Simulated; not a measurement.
# What other settings do to the phonons of BiSb (R3m)

Which inputs matter for the phonons of BiSb (R3m), and which break the run?

Method: DFT r2SCAN, scalar-relativistic, plane waves, PAW.

In doubt: the program warns that the response may not be converged on this k-mesh, which bears on the force constants and all frequencies.

## 1. The structure

The structure is trigonal, space group R3m (No. 160). The conventional cell has a = 4.450 Å, b = 4.450 Å, c = 11.966 Å, α = 90.00°, β = 90.00°, γ = 120.00°. Sb has 3 Bi at 3.00 Å nearest. Bi has 3 Sb at 3.00 Å nearest. Farther neighbours are not listed.

## 2. Modes at Γ

The cell comes from relaxations at this level that are not shown. The zone centre is the only wavevector solved here; it holds the modes that light can see, as far as symmetry allows. The response to a homogeneous field gives the Born charges and the dielectric tensor.

Contents of input.yaml:

```yaml
crystal:
  lattice:
    - [2.2247578333, 1.284464534, 3.9886065133]
    - [-2.2247578333, 1.284464534, 3.9886065133]
    - [0.0, -2.5689290679, 3.9886065133]
  atoms:
    - { symbol: Sb, position: [0.7684948257, 0.7684948257, 0.7684948257] }
    - { symbol: Bi, position: [0.2315038243, 0.2315038243, 0.2315038243] }
kpoints:
  mp_grid: { grid: [9, 9, 9] }
hamiltonian:
  xc: r2scan
scf:
  occupations: { method: fixed }
output:
  eigenvalues: true
phonons:
  method: dfpt
  dielectric: true
  rigid_motions: translations
```

On the command line:

```sh
$ dft run input.yaml --threads 4 --pin off --max-ram 7168MiB --backend cpu --events-out ev --progress --plain --runs-dir out
```

Numbers of over 12 decimals in the logs are rounded to 6 here.

What it wrote:

```text
Engine: dft, aarch64-unknown-linux-gnu
Pseudopotentials: kind: paw
Pseudopotential: Sb, paw, valence charge 15, recommended cutoff 500 eV (meta_gga), Sb.paw
Pseudopotential: Bi, paw, valence charge 15, recommended cutoff 500 eV (meta_gga), Bi.paw
Functional definition: r2SCAN
  parameter k0 = 0.174
  parameter k1 = 0.065
  parameter a1 = 4.9479
  exchange = r2scan_x(k0 = k0, k1 = k1, a1 = a1)
  correlation = r2scan_c
Crystal: 2 atoms, lattice volume = 68.388 Å³
Basis set: ecut = 500 eV, 1737 PW (Γ), exchange–correlation on 180×180×180 points (125 copies of the dense FFT grid, shifted against one another)
Bands: 19, of which v1, the nominal top of the filled ones, is band 15 counted from 1 (14 counted from 0)
Symmetry: 6 space group operations
k-points: 205 of 729 (irreducible under 2 space group operations, time reversal used)
Non-local potential: Sb, projectors of the file, l = 0: 2, l = 1: 2, l = 2: 2, l = 3: 2
Non-local potential: Bi, projectors of the file, l = 0: 2, l = 1: 2, l = 2: 2, l = 3: 2
PAW form: soft (Blöchl's): semilocal exchange-correlation on the pseudo side does not see the compensation charge
PAW frozen core: Sb, regenerated for the run's functional (the file was generated under x = pbe(κ = 0.804, μ = 0.219515), c = pbe(β = 0.066725))
PAW frozen core: Bi, regenerated for the run's functional (the file was generated under x = pbe(κ = 0.804, μ = 0.219515), c = pbe(β = 0.066725))
PAW one-centre angular grid: Sb, 590 points (default); XC on 160 Gauss nodes
PAW one-centre angular grid: Bi, 590 points (default); XC on 160 Gauss nodes
Initial density: superposition of atomic densities (neutral atoms: chi_scale 0, normalization atom), corrected by the library's trained network
Initial wavefunctions: pseudopotential atomic-orbital guess
Functional: x = r2scan, c = r2scan; τ floored in thin density (d = 2e-4 eV/Å³)
SCF iter   1: F=—  HF=-18910.202244 eV  |F-HF|=—  |Δ(HF+E_count)|=         —  Δρ=4.29e-3  dr2=7.29e-3  dr2_τ=1.92e-3  ethr=1.77e-3  ⟨swp⟩=4.9  Hψ=17665  notcnv=0  defer=393
preconditioner: auto → none  [insulator: Δε(μ)=0.274 eV  Ē_g=9.091 eV  n_scr=14 (ndim 8)  ℏωp=14.2 eV  f_vac=0.005  ε∞_Penn≈3.4]
SCF iter   2: F=—  HF=-18910.209331 eV  |F-HF|=—  |Δ(HF+E_count)|=   7.09e-3  Δρ=1.93e-3  dr2=1.11e-3  dr2_τ=6.17e-5  ethr=2.43e-5  ⟨swp⟩=2.7  Hψ=8421  notcnv=0  defer=407
SCF iter   3: F=—  HF=-18910.210396 eV  |F-HF|=—  |Δ(HF+E_count)|=   1.07e-3  Δρ=6.92e-4  dr2=1.89e-4  dr2_τ=1.16e-5  ethr=3.71e-6  ⟨swp⟩=2.0  Hψ=5333  notcnv=0  defer=407
SCF iter   4: F=—  HF=-18910.210528 eV  |F-HF|=—  |Δ(HF+E_count)|=   1.32e-4  Δρ=1.60e-4  dr2=2.87e-5  dr2_τ=5.24e-7  ethr=6.29e-7  ⟨swp⟩=2.5  Hψ=6991  notcnv=0  defer=407
SCF iter   5: F=—  HF=-18910.210523 eV  |F-HF|=—  |Δ(HF+E_count)|=   5.15e-6  Δρ=3.68e-5  dr2=8.62e-7  dr2_τ=3.01e-8  ethr=9.58e-8  ⟨swp⟩=2.9  Hψ=6793  notcnv=0  defer=110
SCF iter   6: F=—  HF=-18910.210519 eV  |F-HF|=—  |Δ(HF+E_count)|=   4.22e-6  Δρ=1.48e-5  dr2=1.06e-7  dr2_τ=5.17e-9  ethr=2.87e-9  ⟨swp⟩=2.9  Hψ=6970  notcnv=0  defer=5
SCF iter   7: F=—  HF=-18910.210519 eV  |F-HF|=—  |Δ(HF+E_count)|=   1.29e-7  Δρ=4.78e-6  dr2=8.53e-9  dr2_τ=3.15e-10  ethr=3.53e-10  ⟨swp⟩=2.0  Hψ=6185  notcnv=0  defer=5
SCF iter   8: F=—  HF=-18910.210519 eV  |F-HF|=—  |Δ(HF+E_count)|=   1.40e-8  Δρ=7.98e-7  dr2=4.88e-10  dr2_τ=1.94e-11  ethr=2.84e-11  ⟨swp⟩=2.0  Hψ=6566  notcnv=0  defer=5
SCF iter   9: F=-18910.210519 eV  HF=-18910.210519 eV  |F-HF|=3.27e-11  |Δ(HF+E_count)|=  3.27e-11  Δρ=2.54e-7  dr2=4.38e-11  dr2_τ=3.19e-12  ethr=1.00e-12  ⟨swp⟩=10.2  Hψ=27695  notcnv=0
SCF 1 converged in 9 iterations: F = -18910.210519 eV  dr2 = 4.38e-11
  greatest PAW one-centre occupation: 0.994 electrons in one spin orbital (limit 2), on the Sb atom at site 0 (counted from 0), in its partial waves of l = 2
NSCF: frozen V_eff on 205 k-points
NSCF: frozen V_eff on 205 k-points
[...]
DFPT response loops at Γ: preconditioner auto → Resta (q_TF=auto, 2.378 Å⁻¹)  ε∞=14.7 (no band partly filled); β = 1.00, the filter's whole step (`scf.mixing.beta` (0.50) is not read by the response loops at its default; to damp them type it under 1.00, their step now; it binds the ground state too); Broyden in place of MSR1
── the response to a field inside a basis, on 16×16×16 k-points: an SCF that follows is theirs, and a resumed run solves both again ──
Bands: 16, of which v1, the nominal top of the filled ones, is band 15 counted from 1 (14 counted from 0)
k-points: 408 of 4096 (time reversal used)
Initial density: handed on by an earlier stage of this run
Initial wavefunctions: pseudopotential atomic-orbital guess (no wavefunctions were taken with the density)
Eigensolver: Dense (408 Hₖ)
SCF iter   1: F=—  HF=-18910.198256 eV  |F-HF|=—  |Δ(HF+E_count)|=         —  Δρ=2.22e-4  dr2=5.58e-5  dr2_τ=2.55e-6  ethr=1.00e-1
preconditioner: auto → none  [insulator: Δε(μ)=0.116 eV  Ē_g=7.121 eV  n_scr=14 (ndim 8)  ℏωp=14.2 eV  f_vac=0.008  ε∞_Penn≈5.0]
SCF iter   2: F=—  HF=-18910.198257 eV  |F-HF|=—  |Δ(HF+E_count)|=   2.46e-7  Δρ=9.39e-5  dr2=5.87e-6  dr2_τ=4.11e-7  ethr=1.86e-7
SCF iter   3: F=—  HF=-18910.198257 eV  |F-HF|=—  |Δ(HF+E_count)|=   8.29e-7  Δρ=5.42e-5  dr2=1.45e-6  dr2_τ=3.20e-8  ethr=1.96e-8
SCF iter   4: F=—  HF=-18910.198258 eV  |F-HF|=—  |Δ(HF+E_count)|=   1.07e-6  Δρ=2.52e-5  dr2=4.08e-7  dr2_τ=1.05e-8  ethr=4.84e-9
SCF iter   5: F=-18910.198259 eV  HF=-18910.198259 eV  |F-HF|=1.37e-8  |Δ(HF+E_count)|=   1.39e-7  Δρ=5.97e-6  dr2=1.52e-8  dr2_τ=5.99e-10  ethr=1.36e-9
SCF 1 converged in 5 iterations: F = -18910.198259 eV  dr2 = 1.52e-8
DFPT response loops at Γ: preconditioner auto → Resta (q_TF=auto, 2.378 Å⁻¹)  ε∞=22.9 (no band partly filled); β = 1.00, the filter's whole step (`scf.mixing.beta` (0.50) is not read by the response loops at its default; to damp them type it under 1.00, their step now; it binds the ground state too); Broyden in place of MSR1
WARN: field response: inside a basis, on 16×16×16 points, no mesh in reach settles it: take ε∞, Z* and everything formed from them with what they may err, as stated (eps_inf_uncertainty, zstar_uncertainty_e), and compare with field_mesh: kpoints on a denser kpoints.mp_grid
WARN: field response: ε∞ stands inside a basis, on 16×16×16 points; the force constants stand on the 9×9×9 k-mesh, whose period is 4.11 times the interband length at k = (0.3333, 0.3333, 0.4444), direct gap 0.773 eV, under 14: take them and everything formed from them as unconverged, and compare with a denser kpoints.mp_grid
SCF converged after 9 iterations
Free energy (F): -18910.210519 eV
Harris-Foulkes:  -18910.210519 eV  (|F-HF|=3.27e-11)
Internal energy: -18910.210519 eV  (E = F + TS)
E sigma→0 (E₀):  -18910.210519 eV
Fermi energy:    9.036084 eV
--- Per-component energies (eV) ---
  E_band       = -316.466758
  E_kinetic    = 506.677568
  E_local      = -3243.542699  (includes V_loc(G=0)·N_el)
  E_nonlocal   = 924.285649
  E_hartree    = 1269.764352
  E_xc         = -267.476178
  E_vxc        = -258.249693  (∫ρ·V_xc dr)
  E_paw        = -15290.815259  (= ΣΔE_a)
  E_vpaw       = -802.913166  (= ΣTr[D̂ρ^β])
  E_aug_tail   = -0.000269  (compensation charges beyond the density's cutoff)
  E_vtau       = 17.747162  (kinetic-family band-sum trace: ∫τ·v_τ [+ j·A + Jᵃ·Aᵃ] dr)
  E_ewald      = -2810.485266
  E_core_change = 1.381584  (= ΣΔE_core)
  E_smearing   = -0.000000  (= −TS)
  E_closure    = 0.000000  (closes the sum)
  Σ components = -18910.210519   (vs F -18910.210519, Δ=0.00e0)
--- Band table (eV; the first three rows and the last of 205) ---
  k-point 0: bands = [... 11 lower, 2.8234, 7.2482, 7.6333, 7.6333, 11.3470, 11.9945, 11.9945, 15.1724]
  k-point 1: bands = [... 11 lower, 2.4603, 7.3064, 7.5947, 7.6509, 11.2632, 11.6452, 11.7528, 14.5626]
  k-point 2: bands = [... 11 lower, 1.5675, 7.2844, 7.5102, 7.8865, 10.5971, 11.1000, 11.1843, 14.5300]
  k-point 204: bands = [... 11 lower, -0.0167, 6.6313, 7.7524, 8.6837, 10.0833, 10.3243, 11.7856, 15.9669]
--- Phonons (Γ-DFPT): 4 representative perturbations + reference, on 205 of 729 k-points (Σ response iterations 31) ---
  k mesh reduced under 2 symmetry operations, with k and −k counted as one. Each operation leaves every solved perturbation unchanged. A smaller set is not considered because the functional reads the kinetic-energy density
  ASR residual: 4.944e-4 → 0.000e0 eV/Å²; symmetrization residual: 4.148e-4 eV/Å²
  ASR residual per site (eV/Å²): 1.79e-4 4.94e-4
  Γ frequencies (cm⁻¹): 0.00 0.00 0.00 101.78 101.78 136.14
  ε∞ (high-frequency dielectric tensor):
       78.060628     0.000000     0.000000
        0.000000    78.060628    -0.000000
        0.000000    -0.000000    46.915512
  ε⁰ (static dielectric tensor: ions relaxed, cell fixed):
       95.650100     0.000000     0.000000
        0.000000    95.650100    -0.000000
        0.000000    -0.000000    47.071927
  ε⁰ − ε∞ (ionic part):
       17.589472     0.000000     0.000000
        0.000000    17.589472    -0.000000
        0.000000    -0.000000     0.156415
  softest optical mode at Γ: 101.78 cm⁻¹; the repairs (sum rule, projections) moved no ω² at Γ by more than (2.49 cm⁻¹)²
  Born effective charges Z* (e; rows j = field, columns β = displacement):
    site 0:
        -4.41406   -0.00000    0.00000
         0.00000   -4.41406    0.00000
        -0.00000    0.00000   -0.55675
    site 1:
         4.41406    0.00000    0.00000
         0.00000    4.41406   -0.00000
         0.00000   -0.00000    0.55675
  Z* charge neutrality: 3.808e-2 e pre-enforcement
  solved inside a basis spanned on kpoints, on 16×16×16 k-points, which do not settle them: ε∞ is read to err by 1.4e2, Z* by 7.9e0 e (field_mesh: kpoints solves on kpoints); Z* is corrected for what the basis lacks
  optical modes at Γ without the LO–TO term, one row a degenerate level:
      ω (cm⁻¹)  modes    IR ((D/Å)²/amu)
        101.78      2            11.6855
        136.14      1             0.0930
  optical modes at Γ + LO–TO along q̂ = [1.0000, 0.0000, 0.0000]:
      ω (cm⁻¹)  modes    IR ((D/Å)²/amu)
        101.78      1             5.8427
        112.67      1             5.8427
        136.14      1             0.0930
  optical modes at Γ + LO–TO along q̂ = [0.0000, 1.0000, 0.0000]:
      ω (cm⁻¹)  modes    IR ((D/Å)²/amu)
        101.78      1             5.8427
        112.67      1             5.8427
        136.14      1             0.0930
  optical modes at Γ + LO–TO along q̂ = [0.0000, 0.0000, 1.0000]:
      ω (cm⁻¹)  modes    IR ((D/Å)²/amu)
        101.78      2            11.6855
        136.37      1             0.0930
```

Wall time 7.2 min (4 threads of Arm Neoverse V1, shared host); peak memory 3 GiB.

This step gave:

```
gap on the k-mesh                                       : 0.2773 eV
volume per atom                                         : 34.19 Å³
sum-rule residual before enforcement                    : 4.94e-4 eV/Å²
miss of the charge sum rule                             : 0.03808 e
estimated error of the dielectric tensor                : 137.5
estimated error of the Born charges                     : 7.882 e
point group                                             : 3m
highest optical mode at the zone centre (no LO-TO term) : 136.1 cm⁻¹
lowest optical zone-centre mode                         : 101.8 cm⁻¹
mean high-frequency dielectric constant                 : 67.68
largest Born charge (third of the trace)                : -3.128 e
mean static dielectric constant                         : 79.46
top of the zone-centre spectrum with the field          : 136.4 cm⁻¹
```

Without the LO-TO term. Patterns of degenerate modes are one choice out of their space. The modes at Γ (shares of kinetic energy by element, %):

| mode | frequency (cm⁻¹) | symmetry | Sb % | Bi % |
| --- | --- | --- | --- | --- |
| 1 | 0.0 | acoustic | 37 | 63 |
| 2 | 0.0 | acoustic | 37 | 63 |
| 3 | 0.0 | acoustic | 37 | 63 |
| 4 | 101.8 | E | 63 | 37 |
| 5 | 101.8 | E | 63 | 37 |
| 6 | 136.1 | A1 | 63 | 37 |

Displacements in mode 4 (101.8 cm⁻¹), the largest set to 1:
```
Sb1  0.00  1.00  0.00
Bi2  0.00 -0.58  0.00
```

Displacements in mode 6 (136.1 cm⁻¹), the largest set to 1:
```
Sb1  0.00  0.00  1.00
Bi2  0.00  0.00 -0.58
```

Before it was imposed, the acoustic sum rule was missed by 4.9e-4 eV/Å² and the charge sum rule by 0.038 e. The charge miss is large and points to the mesh or the basis. The lowest optical mode is real, 102 cm⁻¹.

The log warns of the k mesh: “the force constants stand on the 9×9×9 k-mesh, whose period is 4.11 times the interband length at k = (0.3333, 0.3333, 0.4444), direct gap 0.773 eV, under 14: take them and everything formed from them as unconverged”.

## 3. Test: three SCF iterations

The change under test: three SCF iterations. The ground state may not be reached. Against the base run the input also has no field response.

Edit input.yaml of step 2 so:

```diff
@@ -14,2 +14,3 @@
   occupations: { method: fixed }
+  max_iter: 3
 output:
@@ -18,3 +19 @@
   method: dfpt
-  dielectric: true
-  rigid_motions: translations
```

What it wrote:

```text
[... 10 set-up lines as in the run before ...]
Crystal: 2 atoms, lattice volume = 68.388 Å³
Basis set: ecut = 500 eV, 1737 PW (Γ), exchange–correlation on 180×180×180 points (125 copies of the dense FFT grid, shifted against one another)
Bands: 19, of which v1, the nominal top of the filled ones, is band 15 counted from 1 (14 counted from 0)
[... 1 set-up line as in the run before ...]
k-points: 205 of 729 (irreducible under 2 space group operations, time reversal used)
[... 10 set-up lines as in the run before ...]
SCF iter   1: F=—  HF=-18910.201679 eV  |F-HF|=—  |Δ(HF+E_count)|=         —  Δρ=4.15e-3  dr2=6.95e-3  dr2_τ=1.94e-3  ethr=1.77e-3  ⟨swp⟩=7.0  Hψ=48191  notcnv=0
preconditioner: auto → none  [insulator: Δε(μ)=0.274 eV  Ē_g=9.091 eV  n_scr=14 (ndim 8)  ℏωp=14.2 eV  f_vac=0.005  ε∞_Penn≈3.4]
SCF iter   2: F=—  HF=-18910.209371 eV  |F-HF|=—  |Δ(HF+E_count)|=   7.69e-3  Δρ=2.02e-3  dr2=1.28e-3  dr2_τ=6.06e-5  ethr=2.32e-5  ⟨swp⟩=4.1  Hψ=23994  notcnv=0
SCF iter   3: F=—  HF=-18910.210457 eV  |F-HF|=—  |Δ(HF+E_count)|=   1.09e-3  Δρ=6.89e-4  dr2=3.31e-4  dr2_τ=1.30e-5  ethr=4.25e-6  ⟨swp⟩=3.6  Hψ=22240  notcnv=0
Error: did not converge after 3 iterations: dr2 = 3.31e-4 (threshold 1.00e-10), under the density mixer `msr1`, which `scf.mixing.algorithm: auto` chose by the deck's other keys (type `scf.mixing.algorithm: msr1` to keep it); at k-index 4, counted from 0 in this SCF's own list of k-points, the highest band that the last eigensolve's fill by count filled, 8.624784 eV, and the lowest that it left empty, 9.311504 eV, la [...]
```

Wall time 17 s (4 threads); peak memory 0.88 GiB.

No converged result was reached; the numbers in the log don't describe the system.

The program's message: “did not converge after 3 iterations: dr2 = 3.31e-4 (threshold 1.00e-10), under the density mixer `msr1`, which `scf.mixing.algorithm: auto` chose by the deck's other keys (type `scf.mixing.algorithm: …”

The fault put into the input: too few SCF iterations.

## 4. Results

```
highest optical mode at the zone centre (no LO-TO term), base : 136 cm⁻¹
lowest optical zone-centre mode, base                         : 102 cm⁻¹
```

In words: With three SCF iterations the run did not converge: too few SCF iterations. With the field response the log warns that the k mesh is coarse for the force constants too, so the frequencies may not be converged. In at least one run the field response is not settled by the k meshes in reach, so its dielectric tensor, Born charges and longitudinal modes are rough. Spin-orbit coupling is left out, which can matter for the heavy elements here. These are harmonic frequencies at zero temperature: anharmonic shifts, linewidths and thermal expansion are left out.

[Logs are printed without paths, hosts, clocks, repeated set-up lines and the standing remarks that a program may print on its own settings, such as how far it seeks lower states.]

[Hosts, paths, dates, database ids (printed as entryN), source tags and the programs' standing remarks are cut or masked in the printed files.]
